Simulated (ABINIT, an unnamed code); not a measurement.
# Excitons of CsBH4 (F-43m): kernels and approximations, part 2 of 3

Aim: the absorption spectrum of CsBH4 (F-43m) with electron-hole interaction, and what each part of the kernel does.

ABINIT 10.8.3.22 (patched build) and the unnamed code; LDA and many-body steps on it, plane waves. Known limits of the many-body steps: not at the basis limit; no spin-orbit coupling; coarse k mesh; bindings not settled in the k mesh.

So far. Step 4 (Self-energy, 2×2×2 mesh, 56 bands, screening to 98 eV): The gap on the mesh goes from 5.30 eV to 7.97 eV, a correction of +2.67 eV. Step 5 (Excitons): The lowest state lies at 6.310 eV, 1.656 eV under the direct gap.

## 6. Triplet (no exchange term)

Level of this step: Bethe-Salpeter equation on LDA with a scissors shift, plane waves, norm-conserving pseudopotentials (ABINIT).

run.abi reads:

```
acell 3*1.0 Angstrom
rprim 
  0.000000000000 3.665985860000 3.665985860000
  3.665985860000 0.000000000000 3.665985860000
  3.665985860000 3.665985860000 0.000000000000
ntypat 3
znucl 55 5 1
natom 6
typat 1 2 3 3 3 3
xred 
  0.000000000000 0.000000000000 0.000000000000
  0.500000000000 0.500000000000 0.500000000000
  0.596621622500 0.596621622500 0.596621622500
  0.210135132500 0.596621622500 0.596621622500
  0.596621622500 0.596621622500 0.210135132500
  0.596621622500 0.210135132500 0.596621622500
pp_dirpath "pseudos"
pseudos "Cs.upf, B.upf, H.upf"
ecut 34
ngkpt 2 2 2
nshiftk 1
shiftk 0 0 0
kptopt 1
chksymbreak 0
istwfk *1
occopt 1
irdwfk 1
optdriver 99
bs_calctype 1
mbpt_sciss 2.669 eV
bs_loband 6
nband 14
bs_exchange_term 0
bs_coulomb_term 11
bs_coupling 0
bs_algorithm 1
bs_freq_mesh 0 12 0.1 eV
zcut 0.15 eV
ecuteps 3.6
ecutwfn 17
inclvkb 2
irdscr 1
indata_prefix "in"
outdata_prefix "out"
tmpdata_prefix "tmp"
```

Started as:

```bash
$ abinit run.abi > log
```

Numbers of over 12 decimals in the logs are rounded to 6 here.

Output:

```text
.Version 10.8.3.22 of ABINIT. v10.8.2 released Aug 2026.

 Symmetries : space group F-4 3 m (#216); Bravais cF (face-center cubic)
[... echo of the input left out ...]
== DATASET  1 ==================================================================
-   mpi_nproc: 1, omp_nthreads: -1 (-1 if OMP is not activated)

--- !DatasetInfo
iteration_state: {dtset: 1, }
dimensions: {natom: 6, nkpt: 3, mband: 14, nsppol: 1, nspinor: 1, nspden: 1, mpw: 2252, }
cutoff_energies: {ecut:  17.0, pawecutdg:  -1.0, }
electrons: {nelect:   1.60000000E+01, charge:   0.00000000E+00, occopt:   1.00000000E+00, tsmear:   1.00000000E-02, }

 Exciton: Calculation of dielectric properties by solving the Bethe-Salpeter equation
 in frequency domain and reciprocal space on a transitions basis set.
 Based on a program developed by L. Reining, V. Olevano, F. Sottile,
 S. Albrecht, and G. Onida. Incorporated in ABINIT by M. Giantomassi.

.Using double precision arithmetic ; gwpc =  8

[... cell and pseudopotentials left out ...]
--------------------------------------------------------------------------------

 ==== K-mesh for the wavefunctions ====
 Number of points in the irreducible wedge :     3
[... list of points left out ...]
 Together with 24 symmetry operations and time-reversal symmetry
 yields     8 points in the full Brillouin Zone.

 ==== Q-mesh for the screening function ====
 Number of points in the irreducible wedge :     3
[... list of points left out ...]
 Together with 24 symmetry operations and time-reversal symmetry
 yields     8 points in the full Brillouin Zone.

 vcoul_init : cutoff-mode = AUXILIARY_FUNCTION
 q-points for optical limit:   1
     1)      0.000010    0.000020    0.000030
 setmesh: FFT mesh size selected  =    27x   27x   27
[...]
average of density, n =  0.024060
 r_s =    2.1489
 omega_plasma =   14.9624 [eV]

. Writing resonant excitonic Hamiltonian on file out_BSR; file size=   0.00 [Gb].
 Direct diagonalization of the resonant excitonic Hamiltonian, Matrix size= 144
. Using LAPACK sequential version.
 Excitonic eigenvalues in eV up to n=   32
   6.20701   6.22250   6.23436   6.29086   6.34086   6.36850   6.52152   6.58113
   6.61384   6.63840   6.66689   6.67901   7.65631   7.68043   7.71479   7.72460
   7.73473   7.74475   7.75453   7.77945   7.78628   8.28444   8.28630   8.29985
   8.30353   8.31096   8.31674   8.32581   8.33259   8.42457   8.44692   8.45902

 First excitonic eigenvalue=    6.21 [eV]
 Last  excitonic eigenvalue=   11.37 [eV]

 GW  direct gap       7.97  0.00 [eV]
 EXC direct gap       6.21  0.00 [eV]
 EXC binding energy   1.76  0.00 [eV]

 Excitonic eigenvalues up to the GW energy gap [eV]
  1 (  6.21  0.00)
  2 (  6.22  0.00)
  3 (  6.23  0.00)
[...]
20 (  7.78  0.00)
 21 (  7.79  0.00)

 Macroscopic dielectric function:
 omega [eV] <KS_RPA_nlf>  <GW_RPA_nlf>  <BSE>
   0.0000   1.9930   0.0000   1.7307   0.0000   1.9664   0.0000
   0.1000   1.9932   0.0006   1.7308   0.0002   1.9665   0.0005
   0.2000   1.9938   0.0012   1.7310   0.0004   1.9671   0.0010
[...]
0.8000   2.0055   0.0048   1.7354   0.0018   1.9776   0.0043
   0.9000   2.0089   0.0054   1.7366   0.0020   1.9806   0.0048

 Writing KS-RPA macroscopic dielectric function without local fields to file: out_RPA_NLF_MDF
 Writing GW-RPA macroscopic dielectric function without local fields to file: out_GW_NLF_MDF
 Writing EXC Macroscopic dielectric function to file: out_EXC_MDF

== END DATASET(S) ==============================================================
================================================================================

 -outvars: echo values of variables after computation  --------
           etotal      0.0000000000E+00
            nband          14
             nkpt           3
          spgroup         216
 [... the other variables as echoed above ...]

 Calculation completed.
```

Hardware: 1 MPI rank of Intel Xeon Platinum 8259CL at 2.50GHz (Skylake/Cascade Lake), shared host.

The lowest triplet lies at 6.207 eV; without spin-orbit coupling triplets are dark, so no spectrum is read.

## 7. Beyond Tamm-Dancoff

Changes to run.abi since step 6:

```diff
@@ -32,5 +32,5 @@
 nband 14
-bs_exchange_term 0
+bs_exchange_term 1
 bs_coulomb_term 11
-bs_coupling 0
+bs_coupling 1
 bs_algorithm 1
```

Started as:

```bash
$ abinit run.abi > log
```

Output:

```text
.Version 10.8.3.22 of ABINIT. v10.8.2 released Aug 2026.

 Symmetries : space group F-4 3 m (#216); Bravais cF (face-center cubic)
[... echo of the input left out ...]
== DATASET  1 ==================================================================
-   mpi_nproc: 1, omp_nthreads: -1 (-1 if OMP is not activated)

--- !DatasetInfo
iteration_state: {dtset: 1, }
dimensions: {natom: 6, nkpt: 3, mband: 14, nsppol: 1, nspinor: 1, nspden: 1, mpw: 2252, }
cutoff_energies: {ecut:  17.0, pawecutdg:  -1.0, }
electrons: {nelect:   1.60000000E+01, charge:   0.00000000E+00, occopt:   1.00000000E+00, tsmear:   1.00000000E-02, }

 Exciton: Calculation of dielectric properties by solving the Bethe-Salpeter equation
 in frequency domain and reciprocal space on a transitions basis set.
 Based on a program developed by L. Reining, V. Olevano, F. Sottile,
 S. Albrecht, and G. Onida. Incorporated in ABINIT by M. Giantomassi.

.Using double precision arithmetic ; gwpc =  8

[... cell and pseudopotentials left out ...]
--------------------------------------------------------------------------------

 ==== K-mesh for the wavefunctions ====
 Number of points in the irreducible wedge :     3
[... list of points left out ...]
 Together with 24 symmetry operations and time-reversal symmetry
 yields     8 points in the full Brillouin Zone.

 ==== Q-mesh for the screening function ====
 Number of points in the irreducible wedge :     3
[... list of points left out ...]
 Together with 24 symmetry operations and time-reversal symmetry
 yields     8 points in the full Brillouin Zone.

 vcoul_init : cutoff-mode = AUXILIARY_FUNCTION
 q-points for optical limit:   1
     1)      0.000010    0.000020    0.000030
 setmesh: FFT mesh size selected  =    27x   27x   27
[...]
q = (  0.000000  0.000000  1.273149) [r.l.u.]
 q = (  0.000000  1.102579  1.102579) [r.l.u.]
 q = (  1.102579  0.000000  1.102579) [r.l.u.]
 q = (  1.102579  1.102579  0.000000) [r.l.u.]
 Number of electrons calculated from density =   15.9989; Expected =   16.0000
 average of density, n =  0.024060
 r_s =    2.1489
 omega_plasma =   14.9624 [eV]

. Writing resonant excitonic Hamiltonian on file out_BSR; file size=   0.00 [Gb].
. Writing coupling excitonic Hamiltonian on file out_BSC; file size=   0.00 [Gb].
. Direct diagonalization of the full excitonic Hamiltonian, Matrix size= 288
. Using LAPACK sequential version to solve FHv = ev with H positive definite.
 First excitonic eigenvalue:    6.31 [eV].
 Last  excitonic eigenvalue:   11.39 [eV].

 GW  direct gap       7.97  0.00 [eV]
 EXC direct gap       6.31  0.00 [eV]
 EXC binding energy   1.65  0.00 [eV]

 Excitonic eigenvalues up to the GW energy gap [eV]
145 (  6.31  0.00)
146 (  6.33  0.00)
147 (  6.34  0.00)
[...]
164 (  7.88  0.00)
165 (  7.90  0.00)

 Macroscopic dielectric function:
 omega [eV] <KS_RPA_nlf>  <GW_RPA_nlf>  <BSE>
   0.0000   1.9930   0.0000   1.7307   0.0000   1.8714   0.0000
   0.1000   1.9932   0.0006   1.7308   0.0002   1.8715   0.0004
   0.2000   1.9938   0.0012   1.7310   0.0004   1.8719   0.0008
[...]
0.8000   2.0055   0.0048   1.7354   0.0018   1.8804   0.0034
   0.9000   2.0089   0.0054   1.7366   0.0020   1.8828   0.0039

 Writing KS-RPA macroscopic dielectric function without local fields to file: out_RPA_NLF_MDF
 Writing GW-RPA macroscopic dielectric function without local fields to file: out_GW_NLF_MDF
 Writing EXC Macroscopic dielectric function to file: out_EXC_MDF

== END DATASET(S) ==============================================================
================================================================================

 -outvars: echo values of variables after computation  --------
           etotal      0.0000000000E+00
            nband          14
             nkpt           3
          spgroup         216
 [... the other variables as echoed above ...]

 Calculation completed.
```

Numbers from this step:

| Item | Value |
| --- | --- |
| direct gap of the transition levels | 7.966 eV |
| transitions in the window | 144 |
| lowest state | 6.31 eV |
| binding of the lowest state below the direct gap | 1.656 eV |
| Coulomb term of one mesh cell | 1.884 eV |

The binding is 0.88 times the screened Coulomb term of one mesh cell (1.88 eV), so it is not shown settled.

The lowest state lies at 6.310 eV, 1.656 eV under the direct gap.

## 8. RPA with local fields (no direct term)

Changes to run.abi since step 7:

```diff
@@ -30,9 +30,9 @@
 mbpt_sciss 2.669 eV
-bs_loband 6
-nband 14
+bs_loband 5
+nband 15
 bs_exchange_term 1
-bs_coulomb_term 11
-bs_coupling 1
-bs_algorithm 1
-bs_freq_mesh 0 12 0.1 eV
+bs_coulomb_term 0
+bs_coupling 0
+bs_algorithm 2
+bs_freq_mesh 0 14 0.1 eV
 zcut 0.15 eV
@@ -42,2 +42,4 @@
 irdscr 1
+bs_haydock_niter 300
+bs_haydock_tol -0.02 0
 indata_prefix "in"
```

Started as:

```bash
$ abinit run.abi > log
```

Output:

```text
.Version 10.8.3.22 of ABINIT. v10.8.2 released Aug 2026.

 Symmetries : space group F-4 3 m (#216); Bravais cF (face-center cubic)
[... echo of the input left out ...]
== DATASET  1 ==================================================================
-   mpi_nproc: 1, omp_nthreads: -1 (-1 if OMP is not activated)

--- !DatasetInfo
iteration_state: {dtset: 1, }
dimensions: {natom: 6, nkpt: 3, mband: 15, nsppol: 1, nspinor: 1, nspden: 1, mpw: 2252, }
cutoff_energies: {ecut:  17.0, pawecutdg:  -1.0, }
[...]
0.1000   2.0857   0.0006   1.8067   0.0002   1.7719   0.0002
   0.2000   2.0863   0.0012   1.8069   0.0005   1.7721   0.0004
[...]
0.8000   2.0984   0.0049   1.8115   0.0018   1.7761   0.0016
   0.9000   2.1019   0.0056   1.8128   0.0021   1.7773   0.0018

== END DATASET(S) ==============================================================
================================================================================

 -outvars: echo values of variables after computation  --------
           etotal      0.0000000000E+00
            nband          15
             nkpt           3
          spgroup         216
 [... the other variables as echoed above ...]

 Calculation completed.
```

This step gave:

| Property | Result |
| --- | --- |
| direct gap of the transition levels | 7.966 eV |
| transitions in the window | 224 |

The ε₂ has structure finer than the step of the table below, so its rows give means over 0.5 eV, whole bins alone (the curve runs from 0 to 13.9 eV). Peaks (eV: height): BSE 8.40: 2.13, 10.70: 5.86, 11.70: 2.64, 12.80: 7.06; no electron-hole interaction 8.00: 2.54, 9.40: 2.07, 10.60: 5.94, 11.70: 3.51, 12.10: 4.69, 12.60: 3.82; Kohn-Sham, no shift 5.30: 2.61, 5.70: 2.40, 6.70: 2.03, 7.90: 5.94, 9.00: 3.61, 9.40: 4.62, 9.90: 3.82.

Mean over the three Cartesian directions of q; broadening 0.15 eV; transition window only. Limits: finite bands, cutoff and mesh; no spin-orbit coupling; coarse k mesh. Table of ε₂ by photon energy; means over each step:

```
photon energy (eV)      BSE  no electron-hole interaction  Kohn-Sham, no shift
               0.5  0.00100                       0.00114              0.00302
               1.0  0.00203                       0.00232              0.00627
               1.5  0.00314                       0.00357               0.0100
               2.0  0.00434                       0.00494               0.0146
               2.5  0.00569                       0.00651               0.0207
               3.0  0.00726                       0.00833               0.0295
               3.5  0.00913                        0.0106               0.0440
               4.0   0.0115                        0.0133               0.0727
               4.5   0.0144                        0.0170                0.156
               5.0   0.0184                        0.0219                0.866
               5.5   0.0242                        0.0292                 2.04
               6.0   0.0332                        0.0409                0.915
               6.5   0.0493                        0.0628                 1.05
               7.0   0.0864                         0.117                 1.67
               7.5    0.250                         0.406                 2.64
               8.0     1.34                          1.88                 4.04
               8.5     1.44                          1.44                 1.18
               9.0    0.454                         0.660                 2.76
               9.5    0.981                          1.56                 3.30
              10.0     1.45                          2.14                 2.49
              10.5     3.77                          4.35                0.535
              11.0     2.03                          1.63                0.267
              11.5     1.46                          2.20                0.277
              12.0     1.59                          3.42                0.418
              12.5     4.05                          2.84                0.156
              13.0     3.65                         0.933                0.323
              13.5    0.836                         0.295                0.614
```

## 9. Dielectric constant by perturbation theory

This step: unnamed code; DFT, LDA, linear response to an electric field, plane waves, PAW.

The response to a uniform field gives ε∞, a yardstick for the screening that GW builds on its mesh.

input.yaml reads:

```yaml
crystal:
  lattice:
    - [0.0, 3.66598586, 3.66598586]
    - [3.66598586, 0.0, 3.66598586]
    - [3.66598586, 3.66598586, 0.0]
  atoms:
    - { symbol: Cs, position: [0.0, 0.0, 0.0] }
    - { symbol: B, position: [0.5, 0.5, 0.5] }
    - { symbol: H, position: [0.5966216225, 0.5966216225, 0.5966216225] }
    - { symbol: H, position: [0.2101351325, 0.5966216225, 0.5966216225] }
    - { symbol: H, position: [0.5966216225, 0.5966216225, 0.2101351325] }
    - { symbol: H, position: [0.5966216225, 0.2101351325, 0.5966216225] }
kpoints:
  mp_grid: { grid: [6, 6, 6] }
hamiltonian:
  xc: lda
scf:
  occupations: { method: fixed }
dielectric: {}
```

Started as:

```bash
$ dft run input.yaml --threads 1 --pin off --max-ram 1382MiB --backend cpu --events-out ev --progress --plain --runs-dir out
```

Output:

```text
Engine: dft, x86_64-unknown-linux-gnu
Pseudopotentials: kind: paw
Pseudopotential: Cs, paw, valence charge 9, recommended cutoff 420 eV (normal), Cs.paw
Pseudopotential: B, paw, valence charge 3, recommended cutoff 420 eV (normal), B.paw
Pseudopotential: H, paw, valence charge 1, recommended cutoff 420 eV (normal), H.paw
Functional definition: SPW92
  exchange = slater_x
  correlation = pw_c
[...]
-0.00000    0.10932    0.00000
[...]
site 2:
[...]
site 3:
[...]
site 4:
[...]
0.14772    0.14772   -0.33709
    site 5:
        -0.33709    0.14772   -0.14772
         0.14772   -0.33709    0.14772
        -0.14772    0.14772   -0.33709
  Z* charge neutrality: 1.594e-6 e pre-enforcement
  k-mesh period / interband length: 31.1 Å / 1.14 Å = 27.21 at k = (0.0000, 0.0000, 0.0000), direct gap 5.701 eV — 14 or more, which is no proof of convergence
[key lines of the parts left out:]
SCF converged after 8 iterations
Free energy (F): -5719.358700 eV
Fermi energy:    -0.853962 eV
```

The job ended after 26 s (1 thread; peak memory 0.55 GiB).

The field response gives a mean ε∞ of 2.41, which the model screening below takes as its input.

## 10. Model screening

This step: ABINIT 10.8.3.22 (patched build); Bethe-Salpeter equation on LDA with a scissors shift, plane waves, norm-conserving pseudopotentials.

Changes to run.abi since step 8:

```diff
@@ -33,3 +33,3 @@
 bs_exchange_term 1
-bs_coulomb_term 0
+bs_coulomb_term 21
 bs_coupling 0
@@ -41,3 +41,4 @@
 inclvkb 2
-irdscr 1
+mdf_epsinf 2.41
+irdden 1
 bs_haydock_niter 300
```

Started as:

```bash
$ abinit run.abi > log
```

Output:

```text
.Version 10.8.3.22 of ABINIT. v10.8.2 released Aug 2026.

 Symmetries : space group F-4 3 m (#216); Bravais cF (face-center cubic)
[... echo of the input left out ...]
== DATASET  1 ==================================================================
-   mpi_nproc: 1, omp_nthreads: -1 (-1 if OMP is not activated)

--- !DatasetInfo
iteration_state: {dtset: 1, }
dimensions: {natom: 6, nkpt: 3, mband: 15, nsppol: 1, nspinor: 1, nspden: 1, mpw: 2252, }
cutoff_energies: {ecut:  17.0, pawecutdg:  -1.0, }
[...]
0.1000   2.0857   0.0006   1.8067   0.0002   1.9876   0.0004
   0.2000   2.0863   0.0012   1.8069   0.0005   1.9881   0.0009
[...]
0.8000   2.0984   0.0049   1.8115   0.0018   1.9969   0.0036
   0.9000   2.1019   0.0056   1.8128   0.0021   1.9995   0.0041

== END DATASET(S) ==============================================================
================================================================================

 -outvars: echo values of variables after computation  --------
           etotal      0.0000000000E+00
            nband          15
             nkpt           3
          spgroup         216
 [... the other variables as echoed above ...]

 Calculation completed.
```

Numbers from this step:

| Quantity | Value |
| --- | --- |
| direct gap of the transition levels | 7.966 eV |
| transitions in the window | 224 |
| Coulomb term of one mesh cell | 1.840 eV |

The ε₂ has structure finer than the step of the table below, so its rows give means over 0.5 eV, whole bins alone (the curve runs from 0 to 13.9 eV). Peaks (eV: height): BSE 6.40: 4.28, 6.80: 3.34, 7.90: 2.39, 9.00: 4.51, 10.20: 2.29, 11.10: 3.75; no electron-hole interaction 8.00: 2.54, 9.40: 2.07, 10.60: 5.94, 11.70: 3.51, 12.10: 4.69, 12.60: 3.82; Kohn-Sham, no shift 5.30: 2.61, 5.70: 2.40, 6.70: 2.03, 7.90: 5.94, 9.00: 3.61, 9.40: 4.62, 9.90: 3.82.

Mean over the three Cartesian directions of q; broadening 0.15 eV; transition window only. Limits: finite bands, cutoff and mesh; no spin-orbit coupling; coarse k mesh; exciton not shown settled in the k mesh. The ε₂ by photon energy; means over each step:

```
photon energy (eV)      BSE  no electron-hole interaction  Kohn-Sham, no shift
               0.5  0.00222                       0.00114              0.00302
               1.0  0.00455                       0.00232              0.00627
               1.5  0.00715                       0.00357               0.0100
               2.0   0.0102                       0.00494               0.0146
               2.5   0.0139                       0.00651               0.0207
               3.0   0.0188                       0.00833               0.0295
               3.5   0.0256                        0.0106               0.0440
               4.0   0.0359                        0.0133               0.0727
               4.5   0.0532                        0.0170                0.156
               5.0   0.0875                        0.0219                0.866
               5.5    0.181                        0.0292                 2.04
               6.0    0.789                        0.0409                0.915
               6.5     3.24                        0.0628                 1.05
               7.0     1.76                         0.117                 1.67
               7.5    0.766                         0.406                 2.64
               8.0     1.72                          1.88                 4.04
               8.5     2.48                          1.44                 1.18
               9.0     3.54                         0.660                 2.76
               9.5     1.26                          1.56                 3.30
              10.0     1.53                          2.14                 2.49
              10.5     2.22                          4.35                0.535
              11.0     3.23                          1.63                0.267
              11.5     1.02                          2.20                0.277
              12.0    0.337                          3.42                0.418
              12.5    0.334                          2.84                0.156
              13.0    0.482                         0.933                0.323
              13.5    0.239                         0.295                0.614
```

[end of part 2 of 3]

[Paths, hosts, dates, memory and timing lines, banners, echoed tables and standing remarks are left out of the program output.]

[Logs are printed without paths, hosts, clocks, repeated set-up lines and the standing remarks that a program may print on its own settings, such as how far it seeks lower states.]

[Runs of the session that timed out or met a known fault of the program may be left out.]

[Hosts, paths, dates, database ids (printed as entryN), source tags and the programs' standing remarks are cut or masked in the printed files.]

[G0W0 gaps are taken among the corrected bands and points alone; a level outside them can change the order at an edge.]

[Where the unnamed code stands beside ABINIT at settings called matched, ABINIT's density can come from a denser mesh and the files from another edition; pairs whose starting gaps differed by over 0.03 eV were left out, so agreement reads better than it is.]
